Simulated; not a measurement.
# O_i (void) in SiC (F-43m), charge −2, part 2 of 2

Wanted: the geometry of O_i (void) at charge −2 in SiC (F-43m), and the states that it brings. We take a cell of 54 host atoms with 1 O put in.

Plane-wave PAW DFT, r2SCAN; relaxation and single points of a defect supercell at fixed charge in a uniform background.

So far: Set-up; Relaxation, r2SCAN.

**3. Single point on the relaxed structure**

Level of this step: plane-wave PAW DFT, r2SCAN; single point of a charged defect supercell on the structure relaxed with r2SCAN; PAW set soft_1.

This run also reports how far each state near the gap is spread.

Contents of qm2.point/input.yaml:

```yaml
crystal:
  checkpoint: "../qm2.relax.run"
  host: checkpoint
total_charge: -2
basis:
  ecutwfc: 500
  xc_grid: 2
hamiltonian:
  xc: r2scan
  pseudopotentials: { kind: paw, paw: { folder: soft_1 } }
kpoints:
  mp_grid: { grid: [2, 2, 2], shift: [0.5, 0.5, 0.5] }
scf:
  occupations: { method: fixed }
  max_iter: 60
output:
  forces: true
  eigenvalues: true
  charged_corrections:
    epsilon: 7.06
    static_epsilon: 10.43
    defect_position: [0.25, 0.25, 0.916667]
  eigenstates: { localisation: true }
  populations: true
checkpoint:
  read: "../qm2.relax.run"
  write: "../qm2.point.run"
  compress: false
  write_wavefunctions: false
  write_every: 100000
```

Run with:

```
$ dft run input.yaml --threads 4 --pin off --max-ram 7536MiB --backend cpu --events-out ev --progress --plain --runs-dir out
```

Numbers of over 12 decimals in the logs are rounded to 6 here.

The program printed:

```text
[...]
Warning: the atoms were moved onto the symmetric positions of the space group found under crystal.symmetry.tolerance 1.0e-5 (fractional; [...]
Warning: checkpoint.read: the run can stay near the saved state's solution: 50 site(s) moved relative to the saved geometry (max |Δs| = 7.752e-6 fractional); [...]
crystal.checkpoint: the structure is that of <dir>, a `relax` run, at its step 5: its result, under r2scan at a charge of -2 e; 55 atoms read, 0 with a starting moment; crystal.structure_sha256 for this input is
[...]
Crystal: 55 atoms, lattice volume = 558.142 Å³
Basis set: ecut = 500 eV, 14163 PW (Γ), exchange–correlation on 144×144×144 points (8 copies of the dense FFT grid, shifted against one another)
Bands: 167, of which v1, the nominal top of the filled ones, is band 112 counted from 1 (111 counted from 0)
Symmetry: 6 space group operations
[...]
k-points: 2 of 8 (time reversal used)
[...]
SCF iter   1: F=—  HF=-24608.381022 eV  |F-HF|=—  |Δ(HF+E_count)|=         —  Δρ=2.93e-6  dr2=2.93e-8  dr2_τ=2.95e-7  ethr=7.98e-8  ⟨swp⟩=4.0  Hψ=2199  notcnv=0  defer=106
eigensolver tolerance schedule: the retry pair's looser diagonalisation over-reported the residual by 6095.74 of it (diagonalisation noise at 0.19 of the residual, at the tolerance the schedule requests for it); [...]
[...]
SCF iter   2: F=—  HF=-24608.380782 eV  |F-HF|=—  |Δ(HF+E_count)|=   2.40e-4  Δρ=1.77e-6  dr2=1.13e-8  dr2_τ=4.99e-10  ethr=1.31e-11  ⟨swp⟩=15.0  Hψ=2733  notcnv=0
SCF iter   3: F=-24608.380782 eV  HF=-24608.380782 eV  |F-HF|=7.17e-10  |Δ(HF+E_count)|=   3.41e-9  Δρ=7.19e-7  dr2=1.90e-9  dr2_τ=1.43e-10  ethr=5.03e-12  ⟨swp⟩=2.0  Hψ=803  notcnv=0
SCF 1 converged in 3 iterations: F = -24608.380782 eV  dr2 = 1.90e-9
[...]
SCF converged after 3 iterations
Free energy (F): -24608.380782 eV
[...]
Internal energy: -24608.380782 eV  (E = F + TS)
E sigma→0 (E₀):  -24608.380782 eV
Fermi energy:    9.600324 eV
[...]
--- Forces (eV/Å), atoms counted from 1 ---
  atom   1  Si     0.00035298     0.00035298    -0.00001655
  atom   2  C      0.00189944     0.00189944    -0.00317907
  [... 4 atoms left out ...]
  atom   7  Si     0.00171258    -0.00158557    -0.00158557
  atom   8  C      0.00111085     0.00086192     0.00086192
  [... 3 atoms left out ...]
  atom  12  C      0.00189944    -0.00317907     0.00189944
  [... 6 atoms left out ...]
  atom  19  Si    -0.00158557     0.00171258    -0.00158557
  atom  20  C      0.00086192     0.00111085     0.00086192
  [... 3 atoms left out ...]
  atom  24  C     -0.00317907     0.00189944     0.00189944
  atom  25  Si    -0.00007833    -0.00007833    -0.00007833
  [... 3 atoms left out ...]
  atom  29  Si    -0.00158557    -0.00158557     0.00171258
  [... 25 atoms left out ...]
  atom  55  O      0.00027977     0.00027977     0.00027977
  max |Σ_I F_I| component: 3.26e-3 eV/Å
--- Charged-cell corrections in eV (Makov–Payne, q = -2.000 e, ε = 7.060 of the electrons, 10.430 with the ions) ---
[...]
E_corr1          = +1.430985  (monopole, q²α_M/2εL)
  F Makov-Payne    = n/a  (the rows are of the electrons' constant alone; dft place-levels tells what screens the charge)
[...]
--- Band table (eV) ---
[...]
--- Löwdin populations: 55 sites ---
  site symbol       q [e]
     0     Si      2.9567
     1      C      5.0107
  [... 4 atoms left out ...]
     6     Si      2.9048
     7      C      5.0109
  [... 3 atoms left out ...]
    11      C      5.0107
  [... 6 atoms left out ...]
    18     Si      2.9048
    19      C      5.0109
  [... 3 atoms left out ...]
    23      C      5.0107
    24     Si      2.9048
  [... 3 atoms left out ...]
    28     Si      2.9048
  [... 25 atoms left out ...]
    54      O      6.7566
  spilling = 0.010784 (of n_electrons = 224.000000)
```

Run time: 22 s. Hardware: 4 threads of Arm Neoverse V1, shared host; peak memory 1.6 GiB; 87 s of CPU time.

Reading the cycles: dr2 is the Hartree energy of the density residual (eV), the measure of convergence; HF is the Harris–Foulkes estimate of the energy, which meets the free energy F at convergence.

States next to the filling edge at the first k-point, on the run's own zero (eigenstates.tsv). The participation number counts the atoms that a state is spread over, of 55; bands count from 0.

| spin | band | energy (eV) | occupation | participation | largest share on | share |
| --- | --- | --- | --- | --- | --- | --- |
| both | 106 | 8.876 | 2.00 | 40.6 | C6 | 0.05 |
| both | 107 | 9.118 | 2.00 | 22.6 | O55 | 0.12 |
| both | 108 | 9.343 | 2.00 | 18.5 | C28 | 0.13 |
| both | 109 | 9.343 | 2.00 | 18.5 | C44 | 0.14 |
| both | 110 | 9.600 | 2.00 | 29.1 | C8 | 0.08 |
| both | 111 | 9.600 | 2.00 | 29.1 | C30 | 0.09 |
| both | 112 | 12.482 | 0.00 | 50.6 | Si15 | 0.03 |
| both | 113 | 12.482 | 0.00 | 50.6 | Si53 | 0.03 |
| both | 114 | 12.489 | 0.00 | 44.9 | Si5 | 0.04 |
| both | 115 | 13.136 | 0.00 | 47.1 | Si39 | 0.04 |
| both | 116 | 13.136 | 0.00 | 47.1 | Si53 | 0.04 |

Under r2SCAN at the first k-point of a 2×2×2 shifted mesh, the highest filled state is spread over 29 of 55 atoms, and the lowest empty one, 2.88 eV above it, is spread over 51 of 55 atoms.

Valence electrons by atom (Löwdin), nearest atoms first, with the excess over far atoms of the same element, which can also hold differences between inequivalent host sites (the log counts sites from 0):

| atom | distance from the centre (Å) | electrons | excess |
| --- | --- | --- | --- |
| O55 | 0.01 | 6.757 | - |
| Si7 | 1.79 | 2.905 | -0.072 |
| Si19 | 1.79 | 2.905 | -0.072 |
| Si29 | 1.79 | 2.905 | -0.072 |
| Si25 | 1.80 | 2.905 | -0.072 |
| C2 | 2.30 | 5.011 | 0.015 |
| C12 | 2.30 | 5.011 | 0.015 |
| C24 | 2.31 | 5.011 | 0.015 |

From the caveats of place-levels on the r2SCAN run of this state at a 2×2×2 shifted mesh, each cut to its opening words:

- charge −2: it parts from the run at its places by a charge that spreads by about 2 Å along one vector (1.3 Å or more is wide), by its potential at epsilon 7.06, taken for [...]
- charge −2: its alignment with the host at atomic sites is doubtful: the mean over the far sites moves by +0.1305 eV from their farther parts to their nearer, more than [...]

**4. Outcome**

| Quantity | Value |
| --- | --- |
| charge | −2 |
| total moment | none, the run has no spin polarisation |
| energy gained in the first finished relaxation of this state as set up | 4.34 eV, from the start as set up |
| largest displacement from the places given at the start | 0.13 Å |
| neighbours of O55 | Si 1.79, Si 1.79, Si 1.79, Si 1.79, C 2.31, C 2.31, C 2.31, C 2.31, C 2.31, C 2.31 Å |
| highest filled state at the first k-point | spread over 29 of 55 atoms |
| lowest empty state at the first k-point | 2.88 eV above it, spread over 51 of 55 atoms |

At charge −2 the cell relaxes by 4.34 eV from its start (a figure that depends in part on that start) in its first finished relaxation; after the last one (r2SCAN) atoms stand up to 0.13 Å from the places given at the start; at the first k-point the highest filled state is spread over 29 of 55 atoms and the lowest empty one lies 2.88 eV above it. place-levels (r2SCAN) holds charge −2 at 0 μB, and puts (−1/−2) at 0.75 eV above the valence top, with a gap of 1.71 eV. The energy fell by 4.340 eV from the randomly displaced start; against the sites as typed, C8 ends farthest off, by 0.13 Å, once the mean shift is taken out. Against a neutral run at the same places, place-levels reads the difference in charge as wide (2.02 Å where it is widest against the cell, wide from 1.31 Å); the carrier so read can be that of either run. Limits: r2SCAN makes the gap too small and tends to spread out bound carriers.

[Logs are printed without paths, hosts, clocks, repeated set-up lines and the standing remarks that a program may print on its own settings, such as how far it seeks lower states.]

[Hosts, paths, dates, database ids (printed as entryN), source tags and the programs' standing remarks are cut or masked in the printed files.]

[A defect's name tells the site on which it was built; relaxed atoms can leave that site.]

[For some hosts the program warned that the k-mesh of the response run may be too coarse for force constants and the static dielectric constant; such warnings are not shown here.]
